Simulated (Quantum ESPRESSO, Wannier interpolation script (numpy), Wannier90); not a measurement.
# Strain and the Hall conductivities of SiRu, part 2 of 2

Aim: follow the Hall conductivities of SiRu as the cell is strained.

Quantum ESPRESSO and Wannier90; PBE, plane waves, spinors with spin–orbit coupling; Wannier interpolation.

So far. Step 6 (Sums over the zone): On the meshes from coarse to fine the spin Hall component z:xy at 300 K reads 331, 376 and 346 (hbar/e) S/cm. The last step changes it by about 9 %. Step 7 (The state with spin–orbit coupling, Quantum ESPRESSO): The run, held to time reversal, converged; its Fermi energy lies at 21.73 eV on this program's zero.

### 9. Sums over the zone

Level of this step: Wannier interpolation of PBE plane-wave DFT on spinors with spin-orbit coupling, PseudoDojo norm-conserving fully relativistic potentials; rigid bands, intrinsic parts (Wannier interpolation script (numpy)).

The same sums are made on Wannier90's model.

File berry.in:

```
seed = w
model = wannier90
reduce_mesh = true
fermi_energy = 21.73306
temperature = 300
threads = 4
electrons = 12
meshes = 30 30 30  60 60 60  90 90 90
outer_window = 7.66 59.93
frozen_window = 7.66 24.73
broadening = 0.1
```

On the command line:

```sh
$ python berry.py berry.in
```

Output:

```text
Wannier interpolation of Berry-phase quantities

 bands 54, functions 26, k-points 125 (5 5 5), neighbours 6
 states in the outer window: 48 to 52; frozen: 12 to 18
 subspace: Omega_I = 21.3513 A^2 [...]; least singular value of the projections 1.44e-01; [...]; share on the trial orbitals 0.9787
 total spread 27.7319 A^2
   n      centre (A)                     spread (A^2)
   1    1.1687    1.8069    1.5876     0.9919
   2    1.6144    1.1149    1.7523     0.9870
   3    1.4064    1.4203    0.9286     1.0041
   4    1.5641    1.2922    0.9669     0.9894
   5    1.8858    1.4447    1.5635     0.9974
   6    0.9303    1.3906    1.4390     0.9985
[...]
sums are averaged over 96 operations of the point group (48 with time reversal)
 Fermi level of the model for 12 electrons at 300 K: 22.0125 eV (+279 meV from the typed one)
 model ready after 3 s

 anomalous Hall conductivity at the Fermi level (S/cm)
   mesh            T = 0: yz          zx          xy    |  T: yz          zx          xy       seconds   points summed
   30   30   30          0.0         0.0         0.0  |         0.0         0.0         0.0       7.8     27000
   60   60   60          0.0         0.0         0.0  |         0.0         0.0         0.0       3.2     10500
   90   90   90          0.0         0.0         0.0  |         0.0         0.0         0.0       8.1     27500
 mesh 30 30 30: spin Hall z:xy x:yz y:zx     373.7     373.7     373.7; orbital    1880.9    1880.9    1880.9; Nernst   0.000   0.000   0.000
 mesh 60 60 60: spin Hall z:xy x:yz y:zx     342.2     342.2     342.2; orbital    1900.5    1900.5    1900.5; Nernst   0.000   0.000   0.000
 mesh 90 90 90: spin Hall z:xy x:yz y:zx     335.9     335.9     335.9; orbital    1897.7    1897.7    1897.7; Nernst   0.000   0.000   0.000
 largest part removed by the averaging on the shifted mesh 30 30 30 (noise of model and mesh): ahc 23, shc 78, ohc 107

 at the Fermi level, T = 300 K: states below 12.000, density of states 0.224 /eV a cell
[...]
plasma energies xx yy zz (eV):    5.802    5.802    5.802
[...]
spin Hall conductivity ((hbar/e) S/cm); rows current, columns field
   x         0.0        0.0        0.0
             0.0        0.0      335.9
             0.0     -335.9        0.0
   y         0.0        0.0     -335.9
             0.0        0.0        0.0
           335.9        0.0        0.0
   z         0.0      335.9        0.0
          -335.9        0.0        0.0
             0.0        0.0        0.0
 orbital (atom-centred) Hall conductivity ((hbar/e) S/cm); rows current, columns field
   x         0.0        0.0        0.0
             0.0        0.0     1897.7
             0.0    -1897.7        0.0
   y         0.0        0.0    -1897.7
             0.0        0.0        0.0
          1897.7        0.0        0.0
   z         0.0     1897.7        0.0
         -1897.7        0.0        0.0
             0.0        0.0        0.0
[...]
done after 23 s
```

Wall time 23 s (4 threads of Arm Neoverse V2, shared host); peak memory 0.4 GiB.

The model's Fermi energy had to move by over 0.25 eV to hold the electrons, so its sums are not taken as properties.

Numbers from this step:

| Item | Value |
| --- | --- |
| least singular value of the projections | 0.1444 |
| miss along the path near the Fermi energy, r.m.s. | 0.0149 eV |
| miss along the path near the Fermi energy, largest | 0.1007 eV |

### 10. The other members

The remaining members follow the same steps, on meshes that follow the cell. Their meshes and the values on the three meshes of the zone sum are listed; a run whose values don't stand shows the reason.

| run | SCF mesh | Wannier mesh | finest sum | spin Hall value on the three meshes |
| --- | --- | --- | --- | --- |
| volume strain -0.060 | 7×7×7 | 5×5×5 | 90×90×90 | the model's Fermi energy moved too far |
| volume strain -0.040 | 7×7×7 | 5×5×5 | 85×85×85 | the model's Fermi energy moved too far |
| volume strain -0.020 | 7×7×7 | 5×5×5 | 85×85×85 | the model's Fermi energy moved too far |
| volume strain +0.020 | 7×7×7 | 5×5×5 | 105×105×105 | 336, 328, 338 |
| volume strain +0.040 | 7×7×7 | 5×5×5 | 105×105×105 | 339, 337, 332 |
| volume strain +0.060 | 7×7×7 | 5×5×5 | 105×105×105 | 329, 347, 333 |
| volume strain +0.080 | 7×7×7 | 5×5×5 | 105×105×105 | 317, 337, 331 |

### 11. The runs together

| run | spin Hall conductivity ((hbar/e) S/cm) | miss along the path near the Fermi energy, r.m.s. (eV) |
| --- | --- | --- |
| unstrained | 346 | 0.0129 |
| volume strain +0.020 | 338 | 0.0136 |
| volume strain +0.040 | 332 | 0.012 |
| volume strain +0.060 | 333 | 0.0124 |
| volume strain +0.080 | 331 | 0.0128 |

The runs together, line z:xy. Table of spin Hall conductivity, z:xy by shift of the Fermi energy, zero at the neutral filling; values in (hbar/e) S/cm:

| shift of the Fermi energy (eV) | unstrained | volume strain +0.020 | volume strain +0.040 | volume strain +0.060 | volume strain +0.080 |
| --- | --- | --- | --- | --- | --- |
| -1.4 | 211 | 207 | 208 | 180 | 164 |
| -1.2 | 102 | 111 | 97.6 | 104 | 69.2 |
| -1.0 | 55 | 88.3 | 98.1 | 115 | 111 |
| -0.8 | 85.7 | 102 | 107 | 106 | 108 |
| -0.6 | 123 | 126 | 139 | 151 | 162 |
| -0.4 | 153 | 173 | 188 | 214 | 235 |
| -0.2 | 344 | 359 | 413 | 449 | 468 |
| 0.0 | 346 | 338 | 332 | 333 | 331 |
| 0.2 | 18.7 | 21.3 | 28 | 33.2 | 44.9 |
| 0.4 | 11.1 | 10.6 | 18.3 | 25.5 | 36.5 |
| 0.6 | 70.5 | 75.9 | 83.4 | 97.2 | 110 |
| 0.8 | 66.1 | 71.3 | 77.7 | 88.4 | 98.1 |
| 1.0 | 76.4 | 99.6 | 135 | 162 | 199 |
| 1.2 | 255 | 313 | 343 | 335 | 328 |
| 1.4 | 119 | 122 | 114 | 99.5 | 101 |

The three components z:xy, x:yz and y:zx, in (ħ/e) S/cm:

| run | z:xy | x:yz | y:zx |
| --- | --- | --- | --- |
| unstrained | 346 | 346 | 346 |
| volume strain +0.020 | 338 | 338 | 338 |
| volume strain +0.040 | 332 | 332 | 332 |
| volume strain +0.060 | 333 | 333 | 333 |
| volume strain +0.080 | 331 | 331 | 331 |

### 12. A law for the trend

If no state crosses the Fermi energy abruptly, the value should move smoothly with the strain ε, and a parabola σ = c0 + c1 ε + c2 ε² should hold the slope and its change. Runs flagged as in doubt, or whose last mesh step exceeds 10 %, are not used. The run “volume strain +0.060” is left out of the fit.

| ε | computed ((hbar/e) S/cm) | fit | residual |
| --- | --- | --- | --- |
| 0.000 | 346 | 346 | 0 |
| 0.020 | 338 | 338 | 0 |
| 0.040 | 332 | 332 | 0 |
| 0.080 | 331 | 331 | 0 |

Least squares gives c0 = 346.1, c1 = -503.4 and c2 = 3920 (hbar/e) S/cm, with an r.m.s. residual of 0.24. At ε = 0.060 the fit gives (346.1) + (-503.4) × (0.060) + (3920) × (0.060)² = 330, and the run left out has 333.

### 13. Summary of results

```json
{
 "spin Hall conductivity z:xy, unstrained": "346 (hbar/e) S/cm",
 "spin Hall conductivity z:xy, volume strain +0.020": "338 (hbar/e) S/cm",
 "spin Hall conductivity z:xy, volume strain +0.040": "332 (hbar/e) S/cm",
 "spin Hall conductivity z:xy, volume strain +0.060": "333 (hbar/e) S/cm",
 "spin Hall conductivity z:xy, volume strain +0.080": "331 (hbar/e) S/cm"
}
```

What this shows: The three components, equal by symmetry, span 331 to 346 (ħ/e) S/cm over the 5 runs whose values stand. Atoms moved with the cell and were not relaxed. The fit misses the run left out by 3 (hbar/e) S/cm, against a spread of 15 over the series. All runs share the errors of the recipe, which such a test can't show. Only the intrinsic part is computed; wherever there are carriers, scattering adds side-jump and skew parts of either sign. The cell comes from a database of computed structures and need not be a phase that has been made.

[Logs and program files are shortened in this print: banners, set-up blocks, solver, clock and traceback lines can be left out without a mark of their own.]

[Logs are printed without paths, hosts, clocks, repeated set-up lines and the standing remarks that a program may print on its own settings, such as how far it seeks lower states.]

[Hosts, paths, dates, database ids (printed as entryN), source tags and the programs' standing remarks are cut or masked in the printed files.]

[Where a cell is said to come from a database of computed structures, the database is the Materials Project.]

[Lattice constants of own cells that a recipe calls measured were typed without a cited source.]

[This study's Quantum ESPRESSO runs used version 7.5.]
